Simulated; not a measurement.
# MgSiP2 (I-42d): a band-gap study from LDA to G0W0 at the band limit, part 2 of 2

Aim: a best estimate of the quasiparticle gap of MgSiP2 (I-42d), with each correction and its cost laid out.

Density functionals, hybrids, G0W0, plane waves, PAW. Known limits of the many-body steps: not at the basis limit.

So far. Step 8 (G0W0, 4×4×4 mesh, 982 empty bands, screening to 190 eV …): Against the run with 4×4×4 mesh, 456 empty bands, screening to 114 eV, PAW set soft_1 files, the gap moves by +0.09 eV. Step 9 (G0W0@HSE06, 4×4×4 mesh, 456 empty bands, screening to …): Against the run with 4×4×4 mesh, 456 empty bands, screening to 114 eV, PAW set soft_1 files on LDA, the gap moves by +0.38 eV, while the start moved by +0.78 eV.

In doubt: masses and optical values from hybrid runs of this build are listed as unsure (steps 9, 12), which bears on the screening that GW takes from such a start.

### 10. G0W0@LDA, 4×4×4 mesh, 456 empty bands, screening to 114 eV, plasmon pole, PAW set soft_1 files

A plasmon pole stands in for the full frequency dependence of the screening; this run shows what that costs in accuracy.

This step: G0W0 on LDA, plane waves, PAW; PAW set soft_1.

Contents of input.yaml:

```yaml
crystal:
  lattice:
    - [-2.8605, 2.8605, 5.0475]
    - [2.8605, -2.8605, 5.0475]
    - [2.8605, 2.8605, -5.0475]
  atoms:
    - { symbol: Mg, position: [0.5, 0.5, 0.0] }
    - { symbol: Mg, position: [0.25, 0.75, 0.5] }
    - { symbol: Si, position: [0.0, 0.0, 0.0] }
    - { symbol: Si, position: [0.75, 0.25, 0.5] }
    - { symbol: P, position: [0.375, 0.3328759086, 0.4578759086] }
    - { symbol: P, position: [0.6671240914, 0.125, 1.0421240914] }
    - { symbol: P, position: [0.875, 0.9171240914, 0.5421240914] }
    - { symbol: P, position: [0.0828759086, 0.625, -0.0421240914] }
kpoints:
  mp_grid: { grid: [4, 4, 4] }
hamiltonian:
  xc: lda
  pseudopotentials: { kind: paw, paw: { folder: soft_1 }, xc_functional: pbe }
scf:
  occupations: { method: fixed }
gw:
  n_empty_bands: 456
  ecut_chi: 114
  qp_bands: [v2, c2]
  qp_kpoints: band_edges
  screening: { model: godby_needs }
```

The run is started by

```console
> dft run input.yaml --threads 24 --pin off --max-ram 110592MiB --backend cuda --events-out ev --progress --plain --runs-dir out --devices 1 --max-vram 157GiB
```

Wall time 8.6 s (1 × NVIDIA GB200 with 24 threads of Arm Neoverse V2, shared host); peak memory 2.9 GiB.

This step gave:

```yaml
bands_summed: 480
plasmon_pole_fit_frequency: 20.02 eV
rpa_eps_infinity_on_this_mesh_eigenvalues: 8.489, 8.489, 8.703
plane_waves_in_the_screening_matrix: 437
g0w0_gap_on_the_mesh: 1.802 eV
k_of_the_valence_top: 0, 0, 0
k_of_the_conduction_bottom: 0, 0, 0
starting_gap_on_the_mesh: 1.153 eV
least_direct_g0w0_gap_on_the_computed_points: 1.802 eV
```

Against the run with 4×4×4 mesh, 456 empty bands, screening to 114 eV, PAW set soft_1 files, the gap moves by −0.04 eV.

### 11. G0W0@LDA, 4×4×4 mesh, 456 empty bands, screening to 114 eV, hard PAW files

Other atomic data (hard PAW) test the pseudisation: the cutoff goes from 420 to 620 eV, with the same valence electrons.

This step: G0W0 on LDA, plane waves, PAW.

input.yaml, as its differences from that of step 10:

```diff
@@ -18,3 +18,3 @@
   xc: lda
-  pseudopotentials: { kind: paw, paw: { folder: soft_1 }, xc_functional: pbe }
+  pseudopotentials: { kind: paw, source: dft }
 scf:
@@ -26,2 +26,2 @@
   qp_kpoints: band_edges
-  screening: { model: godby_needs }
+  screening: { model: contour_deformation }
```

Wall time 9.7 s (1 × NVIDIA GB200 with 24 threads); peak memory 2.6 GiB; 33 s of CPU time.

This step gave:

```
bands summed                                 : 480
RPA ε∞ on this mesh (eigenvalues)            : 8.485, 8.485, 8.699
plane waves in the screening matrix          : 437
G0W0 gap on the mesh                         : 1.830 eV
k of the valence top                         : 0, 0, 0
k of the conduction bottom                   : 0, 0, 0
starting gap on the mesh                     : 1.155 eV
least direct G0W0 gap on the computed points : 1.830 eV
```

Against the run with 4×4×4 mesh, 456 empty bands, screening to 114 eV, PAW set soft_1 files, the gap moves by −0.011 eV.

### 12. G0W0@PBE0, 4×4×4 mesh, 456 empty bands, screening to 114 eV, PAW set soft_1 files

This step: G0W0 on PBE0, plane waves, PAW; PAW set soft_1.

input.yaml, as its differences from that of step 11:

```diff
@@ -17,4 +17,4 @@
 hamiltonian:
-  xc: lda
-  pseudopotentials: { kind: paw, source: dft }
+  xc: pbe0
+  pseudopotentials: { kind: paw, paw: { folder: soft_1 } }
 scf:
```

It took 24 s on 1 × NVIDIA GB200 with 24 threads; peak memory 2.1 GiB.

Numbers from this step:

```yaml
bands_summed: 480
rpa_eps_infinity_on_this_mesh_eigenvalues: 5.650, 5.650, 5.741
plane_waves_in_the_screening_matrix: 437
g0w0_gap_on_the_mesh: 2.397 eV
k_of_the_valence_top: 0, 0, 0
k_of_the_conduction_bottom: 0, 0, 0
starting_gap_on_the_mesh: 2.601 eV
least_direct_g0w0_gap_on_the_computed_points: 2.397 eV
```

Against the run with 4×4×4 mesh, 456 empty bands, screening to 114 eV, PAW set soft_1 files on HSE06, the gap moves by +0.18 eV, while the start moved by +0.67 eV.

### 13. The ladder

Times are wall times on 1 × NVIDIA GB200 with 24 threads of Arm Neoverse V2, shared host, good to a factor of about two. G0W0 rows are gaps on the mesh, lowered by the amount that the mesh misses the start's edges, a rough step that assumes the same correction there.

| level | gap (eV) | least direct gap (eV) | time |
| --- | --- | --- | --- |
| LDA | 1.15 | 1.15 | 1.9 s |
| HSE06 | 1.93 | 1.93 | 5.1 s |
| PBE0 | 2.60 | 2.60 | 5.5 s |
| G0W0@LDA (161 empty bands) | 1.64 | - | 3.6 s |
| G0W0@LDA (456 empty bands) | 1.84 | - | 7.6 s |
| G0W0@LDA (982 empty bands) | 1.93 | - | 27 s |
| G0W0@HSE06 (456 empty bands) | 2.22 | - | 25 s |
| G0W0@LDA (456 empty bands, plasmon pole) | 1.80 | - | 8.6 s |
| G0W0@LDA (456 empty bands, hard PAW) | 1.83 | - | 9.7 s |
| G0W0@PBE0 (456 empty bands) | 2.40 | - | 24 s |

### 14. Adding up the best estimate

| term | eV | running total (eV) |
| --- | --- | --- |
| G0W0 on the mesh, top rung | 1.930 | 1.930 |
| to the limit, by a line in one over the bands through the two top rungs | +0.080 | 2.010 |

Changes that are not added in, each against a run with equal bands and cutoff:

| change | eV |
| --- | --- |
| start HSE06 | +0.38 |
| plasmon pole in place of full frequency | −0.04 |
| hard PAW files | −0.01 |
| start PBE0 | +0.56 |

### 15. What came out

```yaml
lda_gap: 1.15 eV, direct
hse06: 1.93 eV
pbe0: 2.60 eV
g0w0_top_rung_on_the_mesh: 1.93 eV
best_estimate_g0w0_lda: 2.01 eV
gw_settings_of_the_top_rung: 4×4×4 mesh, 982 empty bands, screening to 190 eV, PAW set soft_1 files
known_limits: one-shot GW, static lattice; one k mesh, untested
```

**Reading.** The best estimate for G0W0@LDA is 2.01 eV, direct on the mesh, against 1.15 eV at the start. The pair of rungs below gives a limit −0.04 eV away. Of the changes left open the largest, +0.56 eV, comes from starting at PBE0. Among the functionals HSE06 comes nearest: −0.08 eV from the estimate. That ranking leans on the start chosen for G0W0. The RPA ε∞ on the GW mesh averages 8.6 against 9.0 from perturbation theory, which takes a denser mesh of its own and holds the xc response as well. All runs took 2.1 min, 84 % of it in G0W0. Against experiment, by the best estimate: the gap of 2.01 eV lies −0.33 eV from the measured 2.34 eV (optical, 2022). An exciton line or allowed optical edge lies below the quasiparticle gap by the binding energy; a forbidden edge can push the onset above it. The calculation has static nuclei and no excitons; a measured gap holds zero-point and thermal motion, which mostly lowers it. Against the values above the computed gap that would widen the miss. An edge that is forbidden or weak in absorption could explain it, and so could too strong a screening: the start's gap is only 1.15 eV, and one shot does not repair that. Since the estimate itself misses experiment by 0.33 eV, nearness to it is no verdict on a functional.

[Paths, hosts, dates, memory and timing lines, banners, echoed tables and standing remarks are left out of the program output.]

[Logs are printed without paths, hosts, clocks, repeated set-up lines and the standing remarks that a program may print on its own settings, such as how far it seeks lower states.]

[Runs of the session that timed out or met a known fault of the program may be left out.]

[Cells called generated may have been cut or substituted from an entry of the Crystallography Open Database or the Materials Project.]

[Hosts, paths, dates, database ids (printed as entryN), source tags and the programs' standing remarks are cut or masked in the printed files.]
